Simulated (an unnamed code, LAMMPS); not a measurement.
## Glassy 67SiO2-33BaO (mol %) (131 atoms): a reference run and its variants

Density of this cell: 3.58 g/cm³. The cell holds 131 atoms: 33 Si, 16 Ba and 82 O. Cell: a = 12.713 Å, b = 12.713 Å, c = 12.713 Å, α = 90.0°, β = 90.0°, γ = 90.0°. 131 atoms (33 Si, 16 Ba, 82 O) placed at random at 3.48 g/cm³, melted at 4000 K for 10 ps at fixed volume with the Morse and Coulomb pair potential with partial charges (Pedone, Malavasi, Menziani, Cormack and Segre, J. Phys. Chem. B 110, 11780 (2006)). Quenched from 4000 K to 300 K at 50 K/ps and fixed volume, held 10 ps at zero pressure, then minimised at fixed cell.

Geometry: as in the input.

Reference run: Kohn-Sham DFT, PBE, PAW (set soft_2), plane waves (unnamed code), cutoff 420 eV, Γ point, fixed occupations.

| Quantity | Value |
| --- | --- |
| r.m.s. force component | 0.9708 eV/Å |
| SCF cycles | 9 |
| time | 18 s on 8 threads of Intel Xeon at 2.70GHz, shared host |

**Question.** The same geometry is run again with each of these changes. How far do the results move, and how long does each run take?
- band solver Davidson
- double precision throughout
- exchange-correlation on the plain grid
- looser SCF threshold
- tighter SCF threshold
- more empty bands
- Anderson mixing
- direct minimisation
- support functions low
- support functions medium
- support functions high
- support functions, mixed precision
- support functions, no search for missed states
- truncated density matrix
- memory capped at 2.4 GiB

Each row is set against the plane-wave reference (Kohn-Sham DFT, PBE, PAW (set soft_2), plane waves; r.m.s. force component 0.971 eV/Å). Energies are set beside the reference only for runs with its functional, potentials and electron count. Times are for 8 threads of Intel Xeon at 2.70GHz, shared host.

| run | Δ force, r.m.s. (meV/Å) | share of r.m.s. force (%) | Δ energy (meV/atom) | cycles | time | host memory (GiB) |
| --- | --- | --- | --- | --- | --- | --- |
| reference | - | - | - | 9 | 18 s | 2.9 |
| band solver Davidson | 0.015 | 0.0016 | 0 | 10 | 50 s | 3.4 |
| double precision throughout | 0 | 0 | 0 | 9 | 29 s | 2.3 |
| exchange-correlation on the plain grid | 0.492 | 0.0506 | -0.0184 | 9 | 18 s | 2.8 |
| looser SCF threshold | 0.196 | 0.0202 | 0 | 6 | 13 s | 2.9 |
| tighter SCF threshold | 0.012 | 0.0012 | 0 | 13 | 23 s | 2.9 |
| more empty bands | 0.004 | 4.0e-4 | 0 | 9 | 19 s | 3.1 |
| Anderson mixing | 0.009 | 0.001 | 0 | 10 | 19 s | 2.9 |
| direct minimisation | 0.015 | 0.0015 | 0 | 8 | 1.8 min | 3.9 |
| support functions low | 0.828 | 0.0853 | -4.60 | 14 | 1.9 min | 5.2 |
| support functions medium | 0.694 | 0.0715 | -4.60 | 15 | 1.8 min | 5.2 |
| support functions high | 0.336 | 0.0346 | -4.73 | 21 | 12 min | 15 |
| support functions, mixed precision | 0.694 | 0.0715 | -4.60 | 15 | 1.8 min | 4.6 |
| support functions, no search for missed states | 0.694 | 0.0715 | -4.60 | 15 | 97 s | 4.8 |
| truncated density matrix | 0.699 | 0.072 | -4.60 | 16 | 2.2 min | 5.1 |
| memory capped at 2.4 GiB | 0.006 | 6.0e-4 | 0 | 9 | 22 s | 1.9 |

Double precision throughout had no effect here: forces stay within 0.002 meV/Å and the energy within 0.002 meV/atom. Among numerical settings that move the forces the force difference runs from 0.004 meV/Å (more empty bands) to 0.83 meV/Å (support functions low). At 131 atoms the fastest of the runs at a preset level, support functions medium, takes 6.0 times the time of plane waves, in 15 SCF cycles against 9. Differences between support functions and plane waves include what basis error the plane-wave run still has. 

[Hosts, paths, dates, database ids (printed as entryN), source tags and the programs' standing remarks are cut or masked in the printed files.]
